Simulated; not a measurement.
### Structural relaxation of a frame of liquid (K,Li)2CO3 from 1100 K (180 atoms)

The cell holds 180 atoms: 30 C, 90 O, 23 K and 37 Li. Cell: a = 13.844 Å, b = 13.844 Å, c = 13.844 Å, α = 90.0°, β = 90.0°, γ = 90.0°. 23 K+, 37 Li+, 30 CO3 2- placed at random, at 1.85 g/cm^3; overlaps pushed apart, then 10 ps at 1500 K with harmonic planar carbonate ions with charges +1 on C and -1 on O; Joung-Cheatham ions (J. Phys. Chem. B 112, 9020 (2008)); charges of ions scaled by 0.8. Snapshot after 20 ps at 1100 K and fixed volume. The density is a measured one.; then relaxed.

| Item | Value |
| --- | --- |
| method | Kohn-Sham DFT, PBE, PAW (set soft_2), plane waves |
| program | unnamed code |
| settings of one run | cutoff 420 eV, 1×1×1 k-mesh, fixed occupations, threads 4, repeats 1×1×1 |
| cost | 3 runs, 32 min in all on 4 threads of Arm Neoverse V2, shared host (the runs of this entry) |
| notes | One k-point samples the zone, so gaps and level spacings can miss the band edges. The program’s warnings: xc potential rough in thin density. The highest filled and lowest empty levels differ by 3.63 eV (at Γ alone); a semilocal functional tends to put such gaps too low. In a disordered cell it changes from sample to sample and from frame to frame. |
| energy change in the relaxation | -237.2 meV/atom |
| r.m.s. displacement | 0.913 Å |
| largest displacement | 2.046 Å |
| free energy per atom | -564.6905 eV/atom |
| pressure | -0.5365 GPa |
| r.m.s. force component | 0.00455 eV/Å |
| spacing of highest filled and lowest empty level | 3.634 eV |
| wall time of the 3 DFT runs | 32 min |

Relaxation lowers the energy by 237 meV/atom and moves atoms by 0.91 Å r.m.s.; the r.m.s. force component goes from 2.5 to 0.0046 eV/Å, the pressure goes from 5.4 to -0.54 GPa, and the gap from 1.99 to 3.63 eV. By the final cutoffs 65 of 367 bonded pairs parted and 78 joined. First to last step the energy falls by 42.688 eV; the largest move, 2.05 Å, is that of O36.

[Hosts, paths, dates, database ids (printed as entryN), source tags and the programs' standing remarks are cut or masked in the printed files.]
